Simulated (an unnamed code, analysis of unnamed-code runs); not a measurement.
# The complex V_Li-O_Cl in LiCl (Fm-3m) at charge 0, part 2 of 2

Aim: the structure, spin and electronic states of V_Li-O_Cl in LiCl (Fm-3m) with charge 0. The model is a cell of 54 host atoms with 1 site emptied and 1 O put on a site of the host.

unnamed code; plane-wave PAW DFT, PBE; relaxation and single points of a defect supercell.

So far: Set-up; Geometry, PBE.

## (3) Single point

Level of this step: plane-wave PAW DFT, PBE; single point of a neutral defect supercell on the structure relaxed with PBE; PAW set soft_1 (unnamed code).

Defect states can disperse in a cell of this size, so the energy is taken again at a 2×2×2 shifted mesh, on the relaxed structure. This run also reports how far each state near the gap is spread, and the spin density at the nuclei.

The sampling is now a 2×2×2 shifted mesh.

File q0_M2.point/input.yaml:

```yaml
crystal:
  checkpoint: "../q0_M2.relax_smeared.run"
  host: checkpoint
basis:
  ecutwfc: 420
  xc_grid: 2
hamiltonian:
  xc: pbe
  pseudopotentials: { kind: paw, paw: { folder: soft_1 } }
kpoints:
  mp_grid: { grid: [2, 2, 2], shift: [0.5, 0.5, 0.5] }
magnetization:
  spin_polarized: true
  initial_magnetization: 2
  spin_locking: { lock_magnetization: hard }
scf:
  occupations: { method: fermi_dirac, width: 0.01 }
  max_iter: 60
output:
  forces: true
  eigenvalues: true
  charged_corrections:
    epsilon: 3.15
    static_epsilon: 9.35
    defect_position: [0.583333, 0.583333, 0.416667]
  eigenstates: { localisation: true }
  populations: true
  efg: {}
  band_densities: [{ bands: [v1, v1] }, { bands: [c1, c1] }]
  write_density: true
  write_potential: true
  volumetric_format: npy
  elf: true
checkpoint:
  read: "../q0_M2.relax_smeared.run"
  write: "../q0_M2.point.run"
  compress: false
  write_wavefunctions: false
  write_every: 100000
```

On the command line:

```bash
$ dft run input.yaml --threads 4 --pin off --max-ram 7536MiB --backend cpu --events-out ev --progress --plain --runs-dir out
```

Numbers of over 12 decimals in the logs are rounded to 6 here.

The log of the run:

```text
[...]
crystal.checkpoint: the structure is that of <dir>, a `relax` run, at its step 16: its result, under pbe at a charge of 0 e; 53 atoms read, 0 with a starting moment; crystal.structure_sha256 for this input is
[...]
Crystal: 53 atoms, lattice volume = 921.567 Å³
Basis set: ecut = 420 eV, 18053 PW (Γ), exchange–correlation on 150×150×150 points (8 copies of the dense FFT grid, shifted against one another)
Bands: 187, of which v1, the nominal top of the filled ones, is band 133 counted from 1 (132 counted from 0)
Symmetry: 1 space group operations
[...]
k-points: 4 of 8 (time reversal used)
[...]
Stability of the state it starts from, as read at its close in the collinear treatment: not read negative (Ritz values of 1 − χ₀K, real part plus size of imaginary part, from 0.52 to 1.0, by its mixing steps under no symmetry); [...]
Starting moments: Σ|m| = 2 μB on 53 of 53 sites; this step starts from the density that it was given
[...]
iter 1 solved again at ethr=3.55e-5 eV; its pass at ethr=3.10e-3 eV (dr2=9.44e-2 eV) is discarded
[...]
SCF iter  16: F=-34045.483701 eV  HF=-34045.483701 eV  |F-HF|=1.14e-9  |Δ(HF+E_count)|=   5.20e-9  Δρ=4.55e-7 (↑1.77e-7 ↓4.55e-7)  dr2=3.85e-9  dr2_m=4.07e-10  M=2.000 μB ∫|m|=2.071 μB  ethr=1.76e-11  ⟨swp⟩=5.9  Hψ=7013  notcnv=0
SCF 1 converged in 16 iterations: F = -34045.483701 eV  dr2 = 3.85e-9
[...]
SCF converged after 16 iterations
[...]
an eigenvalue changed by more than its tolerance at an iteration that met the thresholds in force, so the SCF went on 1 time: the last check found none over its tolerance
Magnetization: 2.0000 μB (134.0000 up, 132.0000 down)
Absolute magnetization: 2.0705 μB (∫|ρ↑−ρ↓|, with the PAW one-centre terms)
[...]
Per-site moments (μB) at R_I (Å): [(0.000837868, 1.024305), (0.016400, 1.056925), (6.964378856705448e-6, 1.031444), [... 50 left out ...]
Free energy (F): -34045.483701 eV
[...]
Internal energy: -34045.477659 eV  (E = F + TS)
E sigma→0 (E₀):  -34045.480680 eV
Entropy (-TS):   -0.006042 eV (-0.114 meV/atom)
Fermi energy:    1.387489 (↑ 4.545106, ↓ 1.387256) eV
[...]
--- Forces (eV/Å), atoms counted from 1 ---
  atom   1  Li     0.01165824     0.01586748     0.00023985
  atom   2  Cl    -0.00594701    -0.00342054     0.00177263
  [... 25 atoms left out ...]
  atom  28  O      0.03203909    -0.00578030     0.00907480
  [... 3 atoms left out ...]
  atom  32  Cl     0.01882498     0.02489740     0.01274683
  atom  33  Li    -0.01450203    -0.01638423     0.00449525
  atom  34  Cl    -0.02569439    -0.00075111    -0.01084045
  atom  35  Li    -0.01774984     0.00639951     0.00672994
  [... 4 atoms left out ...]
  atom  40  Cl    -0.01264181     0.02983499    -0.00409624
  [... 3 atoms left out ...]
  atom  44  Cl     0.01392505     0.01046078    -0.00636276
  atom  45  Li     0.00844504    -0.00129963     0.00637282
  atom  46  Cl     0.00849221    -0.03206465    -0.00475597
  atom  47  Li     0.00005315     0.01069227    -0.00168804
  [... 6 atoms left out ...]
  max |Σ_I F_I| component: 6.13e-6 eV/Å
--- PAW observables at the nuclei: V_zz in 10²¹ V/m², potentials from the cell's mean, atoms counted from 1 ---
  [... 54 lines on atoms farther from the defect left out ...]
  atom  28  O  V_zz =   +20.985984   η = 0.6083   by run symmetry: allowed
            electrostatic potential = -616.817729 V   contact ρ = 2165.749429 e/Å³   contact ρ_s (e/Å³): all electrons +0.359056, valence +1.843430
  [... 6 lines on atoms farther from the defect left out ...]
  atom  32  Cl V_zz =    -1.385433   η = 0.3359   by run symmetry: allowed
[...]
atom  33  Li V_zz =    -0.112241   η = 0.1433   by run symmetry: allowed
[...]
atom  34  Cl V_zz =    +3.071996   η = 0.4357   by run symmetry: allowed
[...]
atom  35  Li V_zz =    -0.064711   η = 0.9597   by run symmetry: allowed
[...]
atom  40  Cl V_zz =    +1.867654   η = 0.3223   by run symmetry: allowed
[...]
atom  44  Cl V_zz =    -1.789619   η = 0.6780   by run symmetry: allowed
[...]
atom  45  Li V_zz =    -0.066451   η = 0.8107   by run symmetry: allowed
[...]
atom  46  Cl V_zz =    -1.374064   η = 0.0703   by run symmetry: allowed
[...]
atom  47  Li V_zz =    -0.111106   η = 0.1242   by run symmetry: allowed
[...]
--- Band table (eV; the first three rows and the last of 8) ---
[...]
[... further k-points left out ...]
--- Löwdin populations: 53 sites ---
  site symbol       q [e]    m [muB]
     0     Li      2.3274    -0.0005
     1     Cl      7.6081     0.0197
  [... 25 atoms left out ...]
    27      O      6.5826     1.1941
  [... 3 atoms left out ...]
    31     Cl      7.5896     0.0569
    32     Li      2.2953    -0.0038
    33     Cl      7.5648     0.0890
    34     Li      2.3119    -0.0049
  [... 4 atoms left out ...]
    39     Cl      7.6046     0.0236
  [... 3 atoms left out ...]
    43     Cl      7.5974     0.0464
    44     Li      2.3105    -0.0020
    45     Cl      7.5805     0.0694
    46     Li      2.2953    -0.0039
  [... 6 atoms left out ...]
  spilling = 0.005773 (of n_electrons = 266.000000)
--- Band densities, each state counted as filled ---
  window                                       electrons  max residual (eV)  cut levels
  bands: [v1, v1]                    1.000000 + 1.000000             4.4e-7           0
  bands: [c1, c1]                    1.000000 + 1.000000             5.4e-5           0
```

Elapsed: 2.7 min, on 4 threads of Arm Neoverse V1, shared host; peak memory 3.5 GiB.

In the SCF lines HF is the Harris–Foulkes energy and dr2 the Hartree energy of the density residual, in eV; the loop may stop once dr2 is under the threshold and the program's other checks hold. Hψ counts applications of the Hamiltonian.

Under PBE at a 2×2×2 shifted mesh the largest force component on this structure is 0.03 eV/Å.

States next to the filling edge at the first k-point, on the run's own zero (eigenstates.tsv). The participation number counts the atoms that a state is spread over, of 53; bands count from 0.

| spin | band | energy (eV) | occupation | participation | largest share on | share |
| --- | --- | --- | --- | --- | --- | --- |
| down | 126 | 1.194 | 1.00 | 17.8 | Cl32 | 0.15 |
| down | 127 | 1.222 | 1.00 | 21.9 | Cl32 | 0.10 |
| down | 128 | 1.254 | 1.00 | 17.1 | Cl10 | 0.13 |
| down | 129 | 1.312 | 1.00 | 17.0 | Cl34 | 0.12 |
| down | 130 | 1.331 | 1.00 | 13.6 | Cl32 | 0.15 |
| down | 131 | 1.383 | 0.60 | 11.1 | Cl50 | 0.19 |
| down | 132 | 1.425 | 0.02 | 7.9 | O28 | 0.33 |
| down | 133 | 2.225 | 0.00 | 1.5 | O28 | 0.80 |
| down | 134 | 7.783 | 0.00 | 47.4 | Li45 | 0.04 |
| down | 135 | 8.250 | 0.00 | 51.3 | Li45 | 0.03 |
| down | 136 | 8.471 | 0.00 | 44.2 | Li45 | 0.06 |
| up | 128 | 1.170 | 1.00 | 17.3 | Cl32 | 0.14 |
| up | 129 | 1.194 | 1.00 | 21.6 | Cl32 | 0.10 |
| up | 130 | 1.229 | 1.00 | 18.8 | Cl10 | 0.12 |
| up | 131 | 1.267 | 1.00 | 18.0 | Cl14 | 0.10 |
| up | 132 | 1.321 | 1.00 | 22.0 | Cl50 | 0.11 |
| up | 133 | 1.334 | 1.00 | 20.0 | Cl42 | 0.10 |
| up | 134 | 7.743 | 0.00 | 44.0 | Li45 | 0.05 |
| up | 135 | 8.236 | 0.00 | 51.0 | Li45 | 0.03 |
| up | 136 | 8.428 | 0.00 | 43.1 | Li45 | 0.06 |
| up | 137 | 8.542 | 0.00 | 46.6 | Cl53 | 0.05 |
| up | 138 | 8.630 | 0.00 | 46.2 | Cl40 | 0.04 |

Löwdin populations of the atoms near the centre, and their excess over far atoms of the same element, which can also hold differences between inequivalent host sites (the log counts sites from 0):

| atom | distance from the centre (Å) | electrons | excess |
| --- | --- | --- | --- |
| O28 | 1.44 | 6.583 | - |
| Li47 | 2.34 | 2.295 | -0.026 |
| Li33 | 2.36 | 2.295 | -0.026 |
| Li35 | 2.82 | 2.312 | -0.010 |
| Cl46 | 2.92 | 7.580 | -0.029 |
| Cl34 | 2.92 | 7.565 | -0.044 |
| Cl32 | 2.93 | 7.590 | -0.020 |
| Cl44 | 3.03 | 7.597 | -0.012 |

The largest moments in the atoms' spheres: O28 0.98, Cl12 0.08, Cl34 0.07, Cl46 0.06, Cl50 0.05, Cl32 0.05 μB.

Isotropic hyperfine couplings from the contact spin densities (Fermi contact term with core polarisation, no dipolar part), the largest:

| atom | isotope | distance from the centre (Å) | contact spin density (e/Å³) | A (MHz) |
| --- | --- | --- | --- | --- |
| O28 | 17O | 1.44 | 0.359 | -16.1 |
| Cl12 | 35Cl | 4.49 | 0.0896 | 2.9 |
| Li33 | 7Li | 2.36 | -0.0164 | -2.1 |
| Li47 | 7Li | 2.34 | -0.0163 | -2.1 |
| Li35 | 7Li | 2.82 | -0.0139 | -1.8 |
| Cl34 | 35Cl | 2.92 | 0.0469 | 1.5 |
| Cl46 | 35Cl | 2.92 | 0.0290 | 0.9 |
| Cl32 | 35Cl | 2.93 | 0.0228 | 0.7 |
| Cl50 | 35Cl | 3.92 | 0.0226 | 0.7 |
| Li29 | 7Li | 4.07 | -0.00569 | -0.7 |

Spin density in the bc plane at fractional x = 0.583, through the centre, with atoms of Li within 0.45 Å of it.

Ten even steps from '_' (-0.27 × 1e-2 e/Å³) to '@' (4.65 × 1e-2 e/Å³), each cell a mean:
```
______________________________________________________________
______________________________________________________________
____....______________________________________________________
____......________________..____________________....__________
____........______________....________________________________
________....______________......______________________________
______________________________________________________________
______________________________________________________________
______________________________________________________________
______________________________________________________________
____________________________..::....________..________________
____..____________________::==##**--..______..::..____________
____....__________________..++@@@@**::..____..::--..__..______
____________________________::==**++--..______..::::__________
______________________________..::::::..________....__________
__________________________________....________________________
______________________________________________________________
______________________________________________________________
__________________________..________________........__________
________________________......______________..::::::..________
________....______________......______________..::::::..______
____________________________....________________........______
______________________________________________________________
______________________________________________________________
```
Columns run along b (10.9 Å), rows up along c (10.9 Å). Atoms in or near the plane, at fractional coordinates: Li at (0.38, 0.63).

Valence density in the bc plane at fractional x = 0.583, through the centre, with atoms of Li within 0.45 Å of it. It is the smooth field of the valence electrons, not physical close to the nuclei.

Ten steps, logarithmic in the rise over the least value, from '0' (0.0 e/Å³) to '9' (2.1 e/Å³), each cell a mean:
```
2222112212223221111122222222211
2333321111234443211123444321111
3456543111346665421124566542111
3567775321246887642124678864311
2467887532235788764223578886422
2356787642224678764322357876532
2234566543223356654322234566532
2322344432478533333222222333322
2222222222379832222122222222211
3344321111136642111123444321112
3566653211123443211123566542112
3578875321112454321123577764312
2468887531011344421012468876422
2356787642100123321001246776532
2234566542110011110000124555432
2222334332221100000000001233322
2222222222233321000001111111112
3444321112345543210112333211112
3566643211356776431123555532112
3578875321346888753223577764212
3468887532235788864223578876422
2356787642124577765322357776532
2234566542222345554322235565432
2222334332222223333222222344332
```
Columns run along b (10.9 Å), rows up along c (10.9 Å). Atoms in or near the plane, at fractional coordinates: Li at (0.38, 0.63).

Electrostatic potential energy in the bc plane at fractional x = 0.583, through the centre, with atoms of Li within 0.45 Å of it. With pseudopotentials it is smooth inside the atoms' cores, unlike the true potential.

Values in eV, 13 rows by 16 columns, each cell a mean:
```
  5   4   6   8   7   5   4   6   7   8   6   4   5   7   8   7
  7   3   3   7   8   7   3  -2   5   8   8   5   0   4   7   8
  5   0 -11   1   7   7   4 -10  -5   5   6   5  -6  -9   5   6
  0   3   2   3   5   0   0   4   3   5   2   1   4   3   5   3
  2   2   6   7   6  -3 -13  -2   6   7   5   2   4   7   7   6
  6   4   5   7   7   6   1   2   6   8   8   6   4   6   8   8
  6  -2  -9   3   7   7   7   7   7   8   8   6  -4  -4   6   7
  3   4  -2   2   5   4   6   7   8   8   9   8   5   1   4   3
  0   3   6   7   6   3   3   6   7   8   8   9   9   8   7   4
  5   4   6   8   8   6   4   5   7   8   8   8   8   8   8   7
  6  -2  -4   6   7   7   1 -10   0   7   7   6  -1   2   7   7
  4   2  -8   1   5   5   5  -4  -4   5   4   4   0  -5   4   4
  0   3   6   6   5   1   2   6   6   6   2   0   4   6   6   4
```
Columns run along b (10.9 Å; values clipped at the 3rd and 97th percentile), rows up along c (10.9 Å). Atoms in or near the plane, at fractional coordinates: Li at (0.38, 0.63).

From the caveats of place-levels on the PBE run of this state at a 2×2×2 shifted mesh, each cut to its opening words:

- charge 0 (2 μB): its alignment with the host at atomic sites is doubtful: the cell is too small to show whether the defect's potential has decayed: take a larger one
- charge 0 (2 μB): the far atoms show a dipole or second moment of the defect's charge, for which the correction takes or leaves out 0.542 eV: further moments aren't read, and [...]

## (4) Summary of results

* charge: 0
* total moment: 2.00 μB, locked in the input
* energy gained in the first finished relaxation of this state as set up: 0.51 eV, from the randomly displaced start
* largest displacement from the ideal sites: 0.59 Å
* atoms nearest to the centre: O 1.44, Li 2.34, Li 2.36, Li 2.82, Cl 2.92, Cl 2.92, Cl 2.93 Å
* states at the filling edge: filled in part
* largest moment in an atom's sphere: 0.98 μB on O28

At charge 0 the cell relaxes by 0.51 eV from its start (a figure that depends in part on that start) in its first finished relaxation; after the last one (PBE) atoms stand up to 0.59 Å from the ideal sites. place-levels (PBE) holds charge 0 at 2 μB (lowest) and 0 μB (0.45 eV over the lowest), and puts (+1/0) at -0.13 eV above the valence top, with a gap of 6.26 eV. The energy fell by 0.515 eV from the randomly displaced start; against the sites as typed, Li47 ends farthest off, by 0.59 Å, once the mean shift is taken out. Under PBE at a 2×2×2 shifted mesh, some levels at the filling edge are filled in part, under a smearing of 0.01 eV. Limits: PBE makes the gap too small and tends to spread out bound carriers.

[Logs are printed without paths, hosts, clocks, repeated set-up lines and the standing remarks that a program may print on its own settings, such as how far it seeks lower states.]

[Hosts, paths, dates, database ids (printed as entryN), source tags and the programs' standing remarks are cut or masked in the printed files.]

[A defect's name tells the site on which it was built; relaxed atoms can leave that site.]

[For some hosts the program warned that the k-mesh of the response run may be too coarse for force constants and the static dielectric constant; such warnings are not shown here.]
